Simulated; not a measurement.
**Monolayer GaS, strain -4 %: surface electronic structure**

Wanted: the bands by layer, the work function or ionisation potential, and valence spectra of monolayer GaS, strain -4 %.

Calculated with an electronic-structure code; DFT, PBEsol, plane-wave PAW, scalar-relativistic; PAW set soft_1.

This is a report of a sequence of runs, with most program output left out.

## (1) Starting point

Symmetry: P6_3/mmc, No. 194, hexagonal system. Conventional cell: a = 3.585 Å, b = 3.585 Å, c = 15.500 Å, α = 90.00°, β = 90.00°, γ = 120.00°. Nearest to Ga lie 3 S at 2.34 Å and 1 Ga at 2.48 Å. S has 3 Ga at 2.34 Å nearest. Farther neighbours and most contacts between anions are not listed.

## (2) The crystal that the slab is cut from

The crystal itself, as given and without relaxation, is the reference for what the surface changes.

input.yaml

```yaml
crystal:
  lattice:
    - [3.585, 0.0, 0.0]
    - [-1.7925, 3.1047010726, 0.0]
    - [0.0, 0.0, 15.5]
  atoms:
    - { symbol: Ga, position: [0.6666666667, 0.3333333333, 0.83] }
    - { symbol: Ga, position: [0.3333333333, 0.6666666667, 0.33] }
    - { symbol: Ga, position: [0.6666666667, 0.3333333333, 0.67] }
    - { symbol: Ga, position: [0.3333333333, 0.6666666667, 0.17] }
    - { symbol: S, position: [0.6666666667, 0.3333333333, 0.4] }
    - { symbol: S, position: [0.3333333333, 0.6666666667, 0.9] }
    - { symbol: S, position: [0.6666666667, 0.3333333333, 0.1] }
    - { symbol: S, position: [0.3333333333, 0.6666666667, 0.6] }
kpoints:
  mp_grid: { grid: [12, 12, 2] }
scf:
  occupations: { method: fermi_dirac, width: 0.02 }
  n_extra_bands: 12
hamiltonian:
  xc: pbesol
  pseudopotentials: { kind: paw, paw: { folder: soft_1 }, xc_functional: pbe }
output:
  forces: true
  stress: true
  dos:
    projected: true
    de: 0.05
    e_range: [-30, 12]
    nscf_kmesh: { grid: [12, 12, 4] }
```

On the command line:

```sh
$ dft run input.yaml --threads 4 --pin off --max-ram 11264MiB --backend cpu --events-out ev --progress --plain --runs-dir out
```

Elapsed: 21 s, on 4 threads of Intel Xeon at 2.50GHz (Skylake/Cascade Lake), shared host; peak memory 0.67 GiB; 78 s of CPU time.

This step gave:

```yaml
free_energy: -18517.6465 eV
fermi_energy: 6.982 eV
symmetry_operations: 24
pressure: -0.8378 GPa
gap_on_the_k_mesh: 1.463 eV
zero_of_energy: valence-band maximum
share_of_occupied_states_in_no_projected_shell: 0.0029 of the occupied states in the window
```

Recipe: projected DOS times atomic cross section and asymmetry factor (linear light, 0° from the polarisation), occupied states only, Fermi edge at 300 K, a Lorentzian width of 0.05 eV growing by 0.08 eV per eV of binding energy, and a resolution of 0.6 eV. Curves are cut 10 eV under the photon energy, above any shell that the free atom's threshold puts out of reach, or at the lower edge of the window: 11.2 eV at 21.2 eV, 16.6 eV at 40.8 eV, 16.6 eV at 1486.7 eV, 16.6 eV at 2984.3 eV and 16.6 eV at 5950 eV. Matrix elements of the solid and inelastic losses aren't modelled, nor non-dipole terms, which matter above 3 keV.

How the area divides among the shells (%):

```csv
shell,21.2 eV,40.8 eV,1486.7 eV,2984.3 eV,5950 eV
Ga 4s,0.2,4.2,4.9,12.7,25.9
Ga 4p,9.3,2.3,2.5,4.0,4.4
Ga 3d,0.0,61.7,74.6,53.0,27.2
S 3s,0.0,19.2,12.0,24.6,38.5
S 3p,90.6,12.6,6.1,5.7,4.0
```

Cross sections used, in Mb an electron:

```csv
shell,21.2 eV,40.8 eV,1486.7 eV,2984.3 eV,5950 eV
Ga 4s,0.0091,0.067,5.8e-4,1.5e-4,3.3e-5
Ga 4p,0.35,0.035,2.1e-4,3.6e-5,5.0e-6
Ga 3d,-,0.40,0.0015,1.2e-4,7.6e-6
S 3s,-,0.21,9.8e-4,2.0e-4,3.4e-5
S 3p,1.1,0.14,2.5e-4,2.7e-5,2.5e-6
```

## (3) Relaxation

System of this step: GaS. The cell holds 4 atoms: 2 S and 2 Ga. Cell: a = 3.442 Å, b = 3.442 Å, c = 19.650 Å, α = 90.0°, β = 90.0°, γ = 120.0°. It derives from GaS. How the cell was made: sheets cut from a layered crystal; 1 sheet; biaxial strain (%): -4. Regions: L1, 1 atom (1 S); L2, 1 atom (1 Ga); L3, 1 atom (1 Ga); rest, 1 atom (1 S). Vacuum lies along c.

Levels and vacuum steps follow bond lengths, so the atoms are relaxed first. A dispersion term is on.

input.yaml

```yaml
crystal:
  lattice:
    - [3.4416, 0.0, 0.0]
    - [-1.7208, 2.9805130301, 0.0]
    - [0.0, 0.0, 19.65]
  atoms:
    - { symbol: S, position: [0.666666667, 0.333333333, 0.618320611] }
    - { symbol: Ga, position: [0.333333333, 0.666666667, 0.563104326] }
    - { symbol: Ga, position: [0.333333333, 0.666666667, 0.436895674] }
    - { symbol: S, position: [0.666666667, 0.333333333, 0.381679389] }
kpoints:
  mp_grid: { grid: [6, 6, 1] }
scf:
  occupations: { method: fermi_dirac, width: 0.02 }
  n_extra_bands: 8
hamiltonian:
  xc: pbesol
  pseudopotentials: { kind: paw, paw: { folder: soft_1 }, xc_functional: pbe }
  dispersion: d3bj
output:
  forces: true
  write_potential: true
  volumetric_format: []
relax:
  f_tol: 0.03
  max_steps: 45
```

Elapsed: 7.3 s, on 4 threads; peak memory 0.49 GiB; 23 s of CPU time.

Relaxation path:

```csv
step,energy less that of the first step (eV),largest force component (eV/Å)
1,0.0000,0.9506
2,-0.0433,0.1656
3,-0.0452,0.0063
4,-0.0452,0.0064
```

The run keeps the 12 symmetry operations that it works with, so distortions that break them were not tested.

The atoms that moved most (Å):

```csv
atom,dx,dy,dz,length
Ga2,0.000,0.000,-0.030,0.030
Ga3,0.000,0.000,0.030,0.030
S1,0.000,0.000,0.028,0.028
S4,0.000,0.000,-0.028,0.028
```

Final coordinates:

```xyz
4
Lattice="3.4416 0.0000 0.0000 -1.7208 2.9805 0.0000 0.0000 0.0000 19.6500" Properties=species:S:1:pos:R:3
S     1.7208    0.9935   12.1783
Ga    0.0000    1.9870   11.0351
Ga    0.0000    1.9870    8.6149
S     1.7208    0.9935    7.4717
```

A gap read on the k-mesh alone can miss the band edges.

This step gave:

| Item | Value |
| --- | --- |
| free energy | -9259.4504 eV |
| Fermi energy | -0.1554 eV |
| symmetry operations | 12 |
| gap on the k-mesh | 2.668 eV |
| ionisation potential, upper face | 6.493 eV |
| upper vacuum level less the lowest empty level (Kohn–Sham affinity) | 3.825 eV |
| ionisation potential, lower face | 6.493 eV |

The relaxation ends 11 meV an atom lower, with a largest force component of 0.0064 eV/Å.

## (4) Bands by layer

The main run: bands along the zone's path, the projected DOS and the planar potential.

input.yaml

```yaml
crystal:
  lattice:
    - [3.4416000003, 0.0, 0.0]
    - [-1.7208000001, 2.9805130299, 0.0]
    - [0.0, 0.0, 19.65]
  atoms:
    - { symbol: S, position: [0.6666666667, 0.3333333333, 0.6197606114] }
    - { symbol: Ga, position: [0.3333333333, 0.6666666667, 0.5615838897] }
    - { symbol: Ga, position: [0.3333333333, 0.6666666667, 0.4384161103] }
    - { symbol: S, position: [0.6666666667, 0.3333333333, 0.3802393886] }
kpoints:
  mp_grid: { grid: [12, 12, 1] }
scf:
  occupations: { method: fermi_dirac, width: 0.02 }
  n_extra_bands: 8
hamiltonian:
  xc: pbesol
  pseudopotentials: { kind: paw, paw: { folder: soft_1 }, xc_functional: pbe }
output:
  forces: true
  write_potential: true
  volumetric_format: []
  dos:
    projected: true
    de: 0.05
    e_range: [-30, 12]
    method: { smearing: { sigma: 0.12, scheme: gaussian } }
  eigenstates:
    kpoints:
      - [0.33333333, 0.33333333, 0.0]
      - [0.31666667, 0.31666667, 0.0]
      - [0.3, 0.3, 0.0]
      - [0.28333333, 0.28333333, 0.0]
      - [0.26666667, 0.26666667, 0.0]
      - [0.25, 0.25, 0.0]
      # [... 40 more points ...]
      - [0.36666667, 0.26666667, 0.0]
      - [0.35, 0.3, 0.0]
    e_range: [-8.0, 6.0]
    unfold:
      supercell_matrix: [[1, 0, 0], [0, 1, 0], [0, 0, 1]]
      layers:
        axis: 3
        edges: [0.176677, 0.438471, 0.558131, 0.558231, 0.823323]
```

It took 15 s on 4 threads; peak memory 0.57 GiB.

Numbers from this step:

```
free energy                                                         : -9258.7197 eV
Fermi energy                                                        : -0.1368 eV
gap on the k-mesh                                                   : 2.644 eV
share of occupied states in no projected shell                      : 0.0035 of the occupied states in the window
ionisation potential, upper face                                    : 6.470 eV
upper vacuum level less the lowest empty level (Kohn–Sham affinity) : 3.826 eV
ionisation potential, lower face                                    : 6.470 eV
```

A(k,E), total over k along the path and E. Zero: valence-band maximum.

Ten even steps from '0' (0.05 eV⁻¹) to '9' (5.13 eV⁻¹), each cell a mean:
```
220000222332123212342000044122
222222211222112200013433421222
211222344211211242100112100012
111112200021112112221000012211
001210000001210000212222222000
221000000000000000012223211222
000000000000000000000000000000
000000000000000000000000000000
000000000000000000000000000000
000000000000000000000000000000
000002222347985322210000000000
001220002566466542112200000000
332000133330003313443333322333
322212422300000220013567633223
221135333000000033222111243222
002441120000000002100011123100
113322212222222221222221112321
332000110000000001210000000133
100002100000000000110000000001
000120000000000000011000000000
222111211000000011211210001222
112221001222222211012112211111
```
Columns: k along the path (Å⁻¹) from 0 to 2.88; rows upwards: E (eV) from -6.36 to 5.81.

A(k,E), top over k along the path and E. Zero: valence-band maximum.

Ten even steps from '_' (0.02 eV⁻¹) to '@' (2.34 eV⁻¹), each cell a mean:
```
....________....::::::......::..__..::--..________----......
..................::::......::..______..::----::--::__......
........::::::::--::__..::..__::--::..______......______....
__............______........::........::..__________......__
______..______________......________......::::::::::..______
....____________________________________....::::....__......
____________________________________________________________
____________________________________________________________
____________________________________________________________
____________________________________________________________
__________......::::==##@@%%==--::::....____________________
______....______::++****==**##++==::........________________
......______..--------______----..--====--::::::::..........
::::::::..::==::::--__________--::____..--++******--::::::::
::::....--++------______________----::::::......::==--::::::
____..====....::__________________::..________......::..____
....----::::....::::::::..::::::::..::..............::--::..
----::______....__________________..::________________..----
..________::..______________________....__________________..
______..::____________________________....__________________
::::::........______________________......::..______..::::::
..........__________............________......::::..........
```
Columns: k along the path (Å⁻¹) from 0 to 2.88; rows upwards: E (eV) from -6.36 to 5.81.

A(k,E), middle over k along the path and E. Zero: valence-band maximum.

Ten even steps from '0' (0.01 eV⁻¹) to '9' (0.81 eV⁻¹), each cell a mean:
```
542112664463225213674111199355
998888534531012310125755545899
544666698411111474200133201235
233358620122113236332100024532
113851000001210002643433465211
786100000000000000036677755787
210000000000000000000111000012
000000000000000000000000000000
000000000000000000000000000000
000000000000000000000000000000
000024544445554444541000000000
013652101233233221135510011110
985100011110001101222477778899
432211211100000110012345533334
442124321000000011222111244444
014641110000000001100023432100
012443212222222221234553334210
332000110000000001111000000233
100001000000000000010000000001
000010000000000000011000000000
111124664210001136641100000111
233442236888888864235311111122
```
Columns: k along the path (Å⁻¹) from 0 to 2.88; rows upwards: E (eV) from -6.36 to 5.81.

Peaks of A(k,E) at the labelled points: for each region the eleven nearest the zero at most, each over 6 % of that point's highest, and the highest may be left out; weight and spread sum the levels within three half widths or 0.3 eV, so near peaks share levels. Peaks of the spectral function, the first 40 of 66 rows:

```csv
point,weight on,E (eV),A (1/eV),weight near the peak,rms spread of levels (eV)
K,total,-5.66,2.238,1,0
K,total,-4.16,2.427,2,0.207
K,total,-3.76,2.428,2,0.207
K,total,-2.12,2.329,1,0
K,total,-1.44,3.002,2,0.108
K,total,-1.28,2.966,2,0.108
K,total,2.64,2.165,1,0
K,total,4.24,2.235,1,0
K,total,5.04,2.318,1,0
K,total,5.66,2.276,1,0
K,top,-5.66,1.017,0.459,0
K,top,-4.16,1.027,0.878,0.207
K,top,-3.76,1.099,0.878,0.207
K,top,-2.12,0.893,0.385,0
K,top,-1.46,1.141,0.649,0.1
K,top,2.64,0.48,0.22,0
K,top,4.24,0.754,0.343,0
K,top,5.06,0.494,0.2,0
K,top,5.66,0.795,0.358,0
K,middle,-5.66,0.221,0.09,0
K,middle,-4.16,0.393,0.259,0.197
K,middle,-3.76,0.249,0.259,0.197
K,middle,-2.12,0.569,0.242,0
K,middle,-1.26,1.368,0.715,0.081
K,middle,2.64,1.227,0.571,0
K,middle,4.24,0.759,0.329,0
K,middle,5.04,1.344,0.605,0
K,middle,5.66,0.722,0.3,0
Γ,total,-6.24,2.136,1,0
Γ,total,-3.48,2.153,1,0
Γ,total,-0.16,9.905,5,0.04
Γ,total,3.52,2.212,1,0
Γ,total,4.62,2.259,1,0
Γ,top,-6.24,0.44,0.204,0
Γ,top,-3.48,0.884,0.411,0
Γ,top,-0.16,4.503,2.28,0.041
Γ,top,3.52,0.91,0.412,0
Γ,top,4.62,1.011,0.454,0
Γ,middle,-6.24,1.276,0.601,0
Γ,middle,-3.48,0.41,0.19,0
```

The DOS has structure finer than the step of the table below, so its rows give means over 1 eV, whole bins alone (the curve runs from -16.1 to 6.92 eV). Peaks (eV: height): total -13.8: 39.7, -3.4: 5.21; S 3p -3.4: 3.11, -2.0: 3.31, -1.6: 3.99, -0.1: 2.27; Ga 4p -3.4: 1.38, -1.1: 1.06, 5.1: 1.80, 6.0: 2.52; S 3s -14.2: 1.54, -11.3: 2.14, -5.8: 0.443, 5.0: 0.265; Ga 4s -6.4: 0.955, -5.8: 1.25, 3.8: 0.897, 4.3: 1.46.

Table of DOS by E, zero at the valence-band maximum; means over each step; values in states/eV/cell:

```csv
E (eV),total,S 3p,Ga 4p,S 3s,Ga 4s,Ga 3d
-15,0.00284,1.4e-5,5.9e-5,3.2e-4,1.3e-5,0.00243
-14,18.5,0.0664,0.144,0.489,0.0673,17.8
-13,2.33,0.0214,0.139,0.366,0.143,1.66
-12,1.66,0.0390,0.332,0.869,0.147,0.269
-11,1.48,0.0134,0.264,0.935,0.0458,0.218
-10,0,0,0,0,0,0
-9,0,0,0,0,0,0
-8,0,0,0,0,0,0
-7,0.361,0.148,0.0225,0.00798,0.178,0.00189
-6,2.33,0.838,0.379,0.216,0.867,0.0114
-5,0.562,0.298,0.0617,0.0462,0.147,0.00347
-4,0.902,0.514,0.166,0.0777,0.132,0.00517
-3,2.43,1.49,0.666,0.0915,0.144,0.0120
-2,3.54,2.77,0.579,0.0785,0.0752,0.0208
-1,2.49,1.70,0.597,0.0298,0.128,0.0139
0,1.38,0.984,0.274,0.0104,0.0815,0.00606
1,0,0,0,0,0,0
2,0.00272,9.9e-4,0.00143,3.7e-5,1.6e-5,0
3,1.39,0.457,0.576,0.0792,0.166,0.00514
4,2.14,0.631,0.415,0.100,0.833,0.00248
5,2.16,0.395,0.980,0.140,0.231,0.00268
6,3.49,0.517,1.67,0.132,0.136,0.00261
```

Sums over each group's atoms; a table of it gives point samples, which can step over narrow peaks. Table of DOS of the group by E, zero at the valence-band maximum; 7 of 10 lines; values in states/eV:

```csv
E (eV),layer 1: S 3p,other layers: S 3p,layer 2: Ga 4p,layer 3: Ga 4p,layer 1: S 3s,other layers: S 3s,layer 2: Ga 4s
-15,0,0,0,0,0,0,0
-14,0.0408,0.0408,0.131,0.131,0.426,0.426,0.0618
-13,0.00964,0.00964,0.0779,0.0779,0.200,0.200,0.0793
-12,0.0193,0.0193,0.157,0.157,0.390,0.390,0.0694
-11,0.00342,0.00342,0.113,0.113,0.439,0.439,0.00872
-10,0,0,0,0,0,0,0
-9,0,0,0,0,0,0,0
-8,0,0,0,0,0,0,0
-7,0.00919,0.00919,0.00161,0.00161,3.0e-4,3.0e-4,0.0104
-6,0.399,0.399,0.253,0.253,0.140,0.140,0.429
-5,0.130,0.130,0.0243,0.0243,0.0248,0.0248,0.0621
-4,0.157,0.157,0.0576,0.0576,0.0233,0.0233,0.0391
-3,0.432,0.432,0.213,0.213,0.0269,0.0269,0.0350
-2,1.48,1.48,0.310,0.310,0.0469,0.0469,0.0520
-1,0.871,0.871,0.424,0.424,0.0160,0.0160,0.101
0,0.853,0.853,0.234,0.234,0.00696,0.00696,0.0719
1,0,0,0,0,0,0,0
2,0,0,0,0,0,0,0
3,0.336,0.336,0.470,0.470,0.0673,0.0673,0.0553
4,0.283,0.283,0.118,0.118,0.0377,0.0377,0.413
5,0.229,0.229,0.712,0.712,0.105,0.105,0.0867
6,0.362,0.362,1.17,1.17,0.0758,0.0758,0.0665
```

Simulated valence spectra by photon energy, shown to 13 eV, since a deeper line would dwarf them at some energies; the 100 % can be that line's tail at the edge; this run's widths, added to any smearing of the DOS itself: Gaussian 0.1 eV, Lorentzian 0.1 eV plus 0.08 an eV of depth. Intensity against binding energy, zero at the valence-band maximum; values in % of the maximum within 13 eV:

```csv
binding energy (eV),21.2 eV,40.8 eV,250 eV,1486.7 eV,5414.7 eV
-1,1.68,0.998,0.624,0.808,1.37
0,53.0,16.4,5.49,10.0,22.1
1,61.5,19.3,6.44,12.5,29.2
2,87.8,27.6,9.16,16.0,31.7
3,41.1,14.0,4.91,9.72,23.7
4,19.0,8.02,3.16,6.41,18.6
5,13.6,7.12,3.05,6.56,22.4
6,24.5,13.9,5.25,14.8,60.8
7,6.00,5.14,3.07,5.35,16.8
8,1.41,3.91,3.28,3.95,6.97
9,0.700,5.33,4.71,5.41,8.23
10,0.436,9.31,7.91,9.56,16.0
11,-,25.1,18.2,26.5,58.4
12,-,41.8,35.0,43.4,76.2
```

Maxima picked by a test of local sharpness, so broad peaks and shoulders can be missing; peaks within 0.45 eV of a curve's cut are left out. Valence peaks, by row:

```csv
photon energy (eV),binding energy (eV),height (% of the maximum within 13 eV),main shell,its share (%)
21.2,5.807,26.79,S 3p,86.53
21.2,3.357,58.11,S 3p,87.55
21.2,1.657,100,S 3p,94.1
21.2,1.107,63.13,S 3p,87.95
21.2,0.1074,63.67,S 3p,91.88
40.8,13.76,230.2,Ga 3d,97.61
40.8,5.857,14.69,S 3p,45.12
40.8,3.357,20.27,S 3p,72.47
40.8,1.657,30.98,S 3p,87.67
40.8,1.107,19.74,S 3p,81.18
40.8,0.1074,19.67,S 3p,85.86
250,13.76,238.6,Ga 3d,99.46
250,5.857,5.442,S 3p,37.52
250,3.357,6.815,S 3p,66.4
250,1.657,10.23,S 3p,81.79
250,0.1074,6.509,S 3p,79.91
1487,13.76,227.8,Ga 3d,97.19
1487,5.857,15.41,Ga 4s,41.01
1487,3.357,14.59,S 3p,45.42
1487,1.657,17.38,S 3p,70.51
1487,1.057,12.93,S 3p,55.85
1487,0.1074,11.92,S 3p,63.9
5415,13.76,183.9,Ga 3d,85.37
5415,11.56,79.76,S 3s,69.26
5415,5.857,63.08,Ga 4s,65.75
5415,3.407,39.67,Ga 4s,36.3
5415,1.957,31.9,S 3p,43.27
5415,1.657,32.12,S 3p,48.85
5415,1.057,30.44,Ga 4s,34.88
5415,0.1074,26.29,S 3p,37.1
```

The planar mean, electrostatic potential oscillates, so the rows of the table below give means over windows of 0.5 Å about each position, cut where the curve ends. Its maxima inside the range that stand out by 2 % of the span (Å: eV): 8.73: 2.36, 9.90: 2.82, 10.92: 2.36. Its minima: 7.71: -7.82, 9.17: 0.201, 10.48: 0.201, 11.94: -7.82.

From the valence-band maximum. Planar mean, electrostatic potential against z; means over each step:

```csv
z (Å),"planar mean, electrostatic potential (eV)"
0.0,6.47
0.5,6.47
1.0,6.47
1.5,6.47
2.0,6.47
2.5,6.47
3.0,6.47
3.5,6.47
4.0,6.47
4.5,6.46
5.0,6.45
5.5,6.36
6.0,5.97
6.5,3.97
7.0,-2.26
7.5,-6.83
8.0,-5.51
8.5,1.15
9.0,1.08
9.5,1.48
10.0,2.16
10.5,0.663
11.0,1.86
11.5,-3.39
12.0,-7.30
12.5,-4.16
13.0,2.51
13.5,5.67
14.0,6.30
14.5,6.43
15.0,6.46
15.5,6.47
16.0,6.47
16.5,6.47
17.0,6.47
17.5,6.47
18.0,6.47
18.5,6.47
19.0,6.47
19.5,6.47
```

(Part 1 of 2 ends here.)

[Logs are printed without paths, hosts, clocks, repeated set-up lines and the standing remarks that a program may print on its own settings, such as how far it seeks lower states.]

[Hosts, paths, dates, database ids (printed as entryN), source tags and the programs' standing remarks are cut or masked in the printed files.]

[Maps of the electrostatic potential energy from the program leave out the sawtooth potential of an applied field or a dipole correction, so their vacuum need not be flat; work functions include it.]
